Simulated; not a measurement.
# YbZn (Pm-3m): phonon inputs changed, part 2 of 2

Which inputs matter for the phonons of YbZn (Pm-3m), and which break the run?

DFT PBEsol, scalar-relativistic, plane waves, PAW.

So far, highest frequency on the path or at a solved wavevector (cm⁻¹): step 3 (the dispersion) 138; step 4 (q mesh 2×2×2, other threshold) 138.

### Step 5. Test: shifted k mesh

The change under test: shifted k mesh. A shifted mesh samples other points and can lower the symmetry. Against the base run the input also has a 2×2×2 q mesh.

The input, input.yaml:

```yaml
crystal:
  lattice:
    - [3.4979048314, 0.0, 0.0]
    - [0.0, 3.4979048314, 0.0]
    - [0.0, 0.0, 3.4979048314]
  atoms:
    - { symbol: Yb, position: [0.0, 0.0, 0.0] }
    - { symbol: Zn, position: [0.5, 0.5, 0.5] }
kpoints:
  mp_grid: { grid: [12, 12, 12], shift: [0.5, 0.5, 0.5] }
hamiltonian:
  xc: pbesol
scf:
  occupations: { method: methfessel_paxton, width: 0.2 }
output:
  eigenvalues: true
phonons:
  method: dfpt
  qmesh: [2, 2, 2]
  temperatures: { t_max: 1000, t_step: 50 }
  qpath:
    path:
      - [[0.0, 0.0, 0.0], [0.0, 0.5, 0.0], [0.5, 0.5, 0.0], [0.0, 0.0, 0.0], [0.5, 0.5, 0.5], [0.0, 0.5, 0.0]]
      - [[0.5, 0.5, 0.5], [0.5, 0.5, 0.0]]
    npoints: 10
```

The run is started by

```
$ dft run input.yaml --threads 8 --pin off --max-ram 14336MiB --backend cpu --events-out ev --progress --plain --runs-dir out
```

Numbers of over 12 decimals in the logs are rounded to 6 here.

Output:

```text
[...]
Crystal: 2 atoms, lattice volume = 42.798 Å³
Basis set: ecut = 420 eV, 847 PW (Γ), exchange–correlation on 48×48×48 points (8 copies of the dense FFT grid, shifted against one another)
Bands: 22, of which v1, the nominal top of the filled ones, is band 18 counted from 1 (17 counted from 0)
Symmetry: 48 space group operations
k-points: 56 of 1728
[...]
SCF iter   1: F=—  HF=-16958.262005 eV  |F-HF|=—  |Δ(HF+E_count)|=         —  Δρ=5.11e-2  dr2=9.09e-1  ethr=3.10e-3  ⟨swp⟩=5.1  Hψ=5487  notcnv=0
[...]
SCF iter  14: F=-16958.014887 eV  HF=-16958.014887 eV  |F-HF|=7.28e-12  |Δ(HF+E_count)|=  7.28e-12  S|Δr|=    0.00e0  Δρ=2.89e-8  dr2=3.86e-13  ethr=1.00e-12  ⟨swp⟩=6.7  Hψ=6362  notcnv=0
SCF 1 converged in 14 iterations: F = -16958.014887 eV  dr2 = 3.86e-13
[...]
k-points: 84 of 1728
[...]
SCF iter   1: F=—  HF=-16958.012241 eV  |F-HF|=—  |Δ(HF+E_count)|=         —  Δρ=1.39e-3  dr2=6.99e-4  ethr=7.84e-7  ⟨swp⟩=3.2  Hψ=13646  notcnv=0
eigensolver tolerance schedule calibrated: the retry pair's looser diagonalisation under-reported the residual by θ = 0.60 (0.17/decade); ethr = c·dr2/N_el runs at the constant in force after the calibration composes with the one it found (an armed cap, an earlier calibration), c = 3.6e-2
[...]
SCF iter   2: F=—  HF=-16958.012207 eV  |F-HF|=—  |Δ(HF+E_count)|=   3.34e-5  S|Δr|=    0.00e0  Δρ=6.97e-4  dr2=1.78e-4  ethr=7.06e-7  ⟨swp⟩=1.0  Hψ=1848  notcnv=0
[...]
SCF iter  10: F=-16958.012196 eV  HF=-16958.012196 eV  |F-HF|=7.28e-12  |Δ(HF+E_count)|=  7.28e-12  S|Δr|=    0.00e0  Δρ=3.54e-8  dr2=4.24e-13  ethr=1.00e-12  ⟨swp⟩=3.7  Hψ=5040  notcnv=0
SCF 2 converged in 10 iterations: F = -16958.012196 eV  dr2 = 4.24e-13
[...]
SCF converged after 14 iterations
[...]
Free energy (F): -16958.014887 eV
[...]
Internal energy: -16958.127404 eV  (E = F + TS)
E sigma→0 (E₀):  -16958.043016 eV
Entropy (-TS):   0.112517 eV (56.259 meV/atom)
Fermi energy:    12.690759 eV
[...]
--- Band table (eV; the first three rows and the last of 56) ---
  k-point 0: bands = [... 14 lower, 12.4455, 12.4455, 12.4924, 13.6787, 13.6787, 17.2562, 17.8301, 17.8301]
  k-point 1: bands = [... 14 lower, 12.4530, 12.4543, 12.4916, 13.4778, 13.7505, 16.5799, 17.1109, 17.8231]
  k-point 2: bands = [... 14 lower, 12.4693, 12.4722, 12.4908, 12.8959, 13.8819, 16.1156, 16.3897, 17.7312]
  k-point 55: bands = [... 14 lower, 12.4568, 12.4568, 12.5050, 12.5125, 12.5125, 13.6199, 18.0692, 18.3005]
[...]
ASR residual: 7.378e-5 → 0.000e0 eV/Å²; symmetrization residual: 3.228e-6 eV/Å²
  ASR residual per site (eV/Å²): 7.38e-5 3.54e-5
  Γ frequencies (cm⁻¹): 0.00 0.00 0.00 138.40 138.40 138.40
--- Phonons (arbitrary-q DFPT): 4 irreducible q on the 2×2×2 mesh ---
[...]
interpolated dispersion: 62 rows × 6 modes
[...]
```

The job ended after 11 s (8 threads of AMD EPYC 9R45, shared host; peak memory 0.96 GiB).

Numbers from this step:

```
sum-rule residual before enforcement                    : 7.38e-5 eV/Å²
highest frequency on the path or at a solved wavevector : 138.4 cm⁻¹
mean frequency                                          : 94.9 cm⁻¹
logarithmic mean frequency                              : 88.9 cm⁻¹
highest optical mode at the zone centre (no LO-TO term) : 138.4 cm⁻¹
lowest optical zone-centre mode                         : 138.4 cm⁻¹
lowest mode on the q mesh (acoustic modes at Γ apart)   : 45.13 cm⁻¹
zero-point energy per atom                              : 17.65 meV
vibrational entropy at 300 K                            : 46.43 J/(mol atoms K)
```

Frequencies (cm⁻¹) solved at each irreducible wavevector; negative means imaginary. Frequencies by wavevector, by row:

| q in reciprocal lattice units | star | mode 1 | mode 2 | mode 3 | mode 4 | mode 5 | mode 6 |
| --- | --- | --- | --- | --- | --- | --- | --- |
| 0 0 0 | 1 | 0 | 0 | 0 | 138.4 | 138.4 | 138.4 |
| 0 0 -0.5 | 3 | 75.9 | 75.9 | 96.8 | 104 | 124.2 | 124.2 |
| 0 -0.5 -0.5 | 3 | 45.1 | 45.1 | 64.8 | 125.8 | 129.1 | 129.1 |
| -0.5 -0.5 -0.5 | 1 | 100.8 | 100.8 | 100.8 | 101.1 | 101.1 | 101.1 |

Patterns of degenerate modes are one choice out of their space. The modes at Γ (shares of kinetic energy by element, %):

| mode | frequency (cm⁻¹) | symmetry | Yb % | Zn % |
| --- | --- | --- | --- | --- |
| 1 | 0.0 | acoustic | 73 | 27 |
| 2 | 0.0 | acoustic | 73 | 27 |
| 3 | 0.0 | acoustic | 73 | 27 |
| 4 | 138.4 | T1u | 27 | 73 |
| 5 | 138.4 | T1u | 27 | 73 |
| 6 | 138.4 | T1u | 27 | 73 |

With shifted k mesh the modes at Γ move by up to 0.2 cm⁻¹.

### Step 6. Test: a typed displacement of 0.03 Å

The change under test: a typed displacement of 0.03 Å. A short step drowns in force noise and a long one picks up anharmonic terms. Against the base run the input also has finite displacements, to which this key belongs, in place of linear response, in a 2×2×2 supercell.

input.yaml, as its differences from that of step 5:

```diff
@@ -9,3 +9,3 @@
 kpoints:
-  mp_grid: { grid: [12, 12, 12], shift: [0.5, 0.5, 0.5] }
+  mp_grid: { grid: [12, 12, 12] }
 hamiltonian:
@@ -17,4 +17,4 @@
 phonons:
-  method: dfpt
-  qmesh: [2, 2, 2]
+  method: fd
+  supercell: [2, 2, 2]
   temperatures: { t_max: 1000, t_step: 50 }
@@ -25 +25,2 @@
     npoints: 10
+  amplitude: 0.03
```

Output:

```text
[...]
Crystal: 16 atoms, lattice volume = 342.384 Å³
Basis set: ecut = 420 eV, 6667 PW (Γ), exchange–correlation on 96×96×96 points (8 copies of the dense FFT grid, shifted against one another)
Bands: 169, of which v1, the nominal top of the filled ones, is band 144 counted from 1 (143 counted from 0)
Symmetry: 384 space group operations
k-points: 20 of 216
[...]
SCF iter   1: F=—  HF=-135664.097572 eV  |F-HF|=—  |Δ(HF+E_count)|=         —  Δρ=3.55e-7  dr2=4.06e-10  ethr=3.47e-12  ⟨swp⟩=3.0  Hψ=8693  notcnv=0
[...]
SCF iter   2: F=-135664.097572 eV  HF=-135664.097572 eV  |F-HF|=1.75e-10  |Δ(HF+E_count)|=  1.46e-10  S|Δr|=    0.00e0  Δρ=2.32e-7  dr2=2.88e-10  ethr=1.00e-12  ⟨swp⟩=5.0  Hψ=11515  notcnv=0
SCF 1 converged in 2 iterations: F = -135664.097572 eV  dr2 = 2.88e-10
[...]
Crystal: 2 atoms, lattice volume = 42.798 Å³
Basis set: ecut = 420 eV, 847 PW (Γ), exchange–correlation on 48×48×48 points (8 copies of the dense FFT grid, shifted against one another)
Bands: 22, of which v1, the nominal top of the filled ones, is band 18 counted from 1 (17 counted from 0)
Symmetry: 48 space group operations
k-points: 84 of 1728
[...]
SCF iter   3: F=-16958.012196 eV  HF=-16958.012196 eV  |F-HF|=1.43e-9  |Δ(HF+E_count)|=  1.53e-10  S|Δr|=    0.00e0  Δρ=1.51e-6  dr2=9.77e-10  ethr=6.61e-12  ⟨swp⟩=1.8  Hψ=4246  notcnv=0
SCF 2 converged in 3 iterations: F = -16958.012196 eV  dr2 = 9.77e-10
[...]
Symmetry: 6 space group operations
k-points: 32 of 216 (time reversal used)
[...]
SCF iter  18: F=-135664.095484 eV  HF=-135664.095484 eV  |F-HF|=0.00e0  |Δ(HF+E_count)|=    0.00e0  S|Δr|=    0.00e0  Δρ=1.09e-7  dr2=3.17e-11  ethr=1.00e-12  ⟨swp⟩=5.0  Hψ=22632  notcnv=0
SCF 3 converged in 18 iterations: F = -135664.095484 eV  dr2 = 3.17e-11
[...]
SCF iter  17: F=-135664.096215 eV  HF=-135664.096215 eV  |F-HF|=1.16e-10  |Δ(HF+E_count)|=  2.91e-11  S|Δr|=    0.00e0  Δρ=1.60e-7  dr2=9.29e-11  ethr=1.00e-12  ⟨swp⟩=4.9  Hψ=21839  notcnv=0
SCF 4 converged in 17 iterations: F = -135664.096215 eV  dr2 = 9.29e-11
SCF converged after 2 iterations
[...]
Free energy (F): -135664.097572 eV
[...]
Internal energy: -135664.989119 eV  (E = F + TS)
E sigma→0 (E₀):  -135664.320458 eV
Entropy (-TS):   0.891547 eV (55.722 meV/atom)
Fermi energy:    12.683026 eV
[...]
--- Band table (eV; the first three rows and the last of 20) ---
  k-point 0: bands = [... 140 lower, 12.5436, 12.9890, 12.9890, 12.9890, 12.9890, 12.9890, 12.9890, 13.3553, ... 21 higher]
  k-point 1: bands = [... 140 lower, 12.5418, 12.5962, 12.5962, 12.9050, 12.9050, 13.0805, 13.0805, 13.5656, ... 21 higher]
  k-point 2: bands = [... 140 lower, 12.5352, 12.5387, 12.5387, 12.7310, 12.7310, 13.2026, 13.3783, 13.3783, ... 21 higher]
  k-point 19: bands = [... 140 lower, 13.1601, 13.1601, 13.1601, 13.1601, 13.1601, 13.1601, 13.1601, 13.1601, ... 21 higher]
--- Phonons: 2 displaced members + reference (amplitude 0.03 Å, Σ member SCF iterations 35) ---
  symmetry images taken by strict's conditions (phonons.symmetry_images: auto; settled by no image being taken that strict refuses)
  ASR residual: 8.699e-5 → 0.000e0 eV/Å²; symmetrization residual: 1.125e-5 eV/Å²
  largest component of a force at the reference: 2.0e-28 eV/Å
  ASR residual per site (eV/Å²): 6.83e-5 8.70e-5
  Γ frequencies (cm⁻¹): 0.00 0.00 0.00 138.27 138.27 138.27
[...]
```

Wall time 27 s (8 threads); peak memory 3.4 GiB; 3.4 min of CPU time.

This step gave:

```yaml
atoms_in_the_supercell: 16
sum_rule_residual_before_enforcement: 8.70e-5 eV/Å²
highest_frequency_on_the_path_or_at_a_solved_wavevector: 138.3 cm⁻¹
mean_frequency: 94.7 cm⁻¹
logarithmic_mean_frequency: 88.8 cm⁻¹
highest_optical_mode_at_the_zone_centre_no_lo_to_term: 138.3 cm⁻¹
lowest_optical_zone_centre_mode: 138.3 cm⁻¹
zero_point_energy_per_atom: 17.61 meV
vibrational_entropy_at_300_k: 46.46 J/(mol atoms K)
```

Patterns of degenerate modes are one choice out of their space. The modes at Γ (shares of kinetic energy by element, %):

| mode | frequency (cm⁻¹) | symmetry | Yb % | Zn % |
| --- | --- | --- | --- | --- |
| 1 | 0.0 | acoustic | 73 | 27 |
| 2 | 0.0 | acoustic | 73 | 27 |
| 3 | 0.0 | acoustic | 73 | 27 |
| 4 | 138.3 | T1u | 27 | 73 |
| 5 | 138.3 | T1u | 27 | 73 |
| 6 | 138.3 | T1u | 27 | 73 |

With finite displacements and a typed displacement of 0.03 Å in place of linear response, the modes at Γ move by up to 0.1 cm⁻¹.

### Step 7. Summary of results

```json
{"highest optical mode at the zone centre (no LO-TO term), base": "138 cm⁻¹", "lowest optical zone-centre mode, base": "138 cm⁻¹", "highest optical mode at the zone centre (no LO-TO term), SCF threshold 0.001 eV": "138 cm⁻¹", "lowest optical zone-centre mode, SCF threshold 0.001 eV": "138 cm⁻¹", "highest optical mode at the zone centre (no LO-TO term), shifted k mesh": "138 cm⁻¹", "lowest optical zone-centre mode, shifted k mesh": "138 cm⁻¹", "highest optical mode at the zone centre (no LO-TO term), a typed displacement of 0.03 Å": "138 cm⁻¹", "lowest optical zone-centre mode, a typed displacement of 0.03 Å": "138 cm⁻¹"}
```

In words: With SCF threshold 0.001 eV the modes at Γ move by less than 0.1 cm⁻¹. The program converged the ground state far past the typed threshold, as a response run does, so the frequencies hardly move; the sum-rule residuals can still show it. With shifted k mesh the modes at Γ move by up to 0.2 cm⁻¹. With finite displacements and a typed displacement of 0.03 Å in place of linear response, the modes at Γ move by up to 0.1 cm⁻¹. With no gap, or one that is small against the smearing, the frequencies hang on the k mesh and the smearing, most of all near Kohn anomalies. The phonon runs are without spin polarisation, although Yb often carries a moment. The 4f shell is treated without a U, so valence and screening may be off. Spin-orbit coupling is left out, which can matter for the heavy elements here. These are harmonic frequencies at zero temperature: anharmonic shifts, linewidths and thermal expansion are left out.

[Logs are printed without paths, hosts, clocks, repeated set-up lines and the standing remarks that a program may print on its own settings, such as how far it seeks lower states.]

[Hosts, paths, dates, database ids (printed as entryN), source tags and the programs' standing remarks are cut or masked in the printed files.]
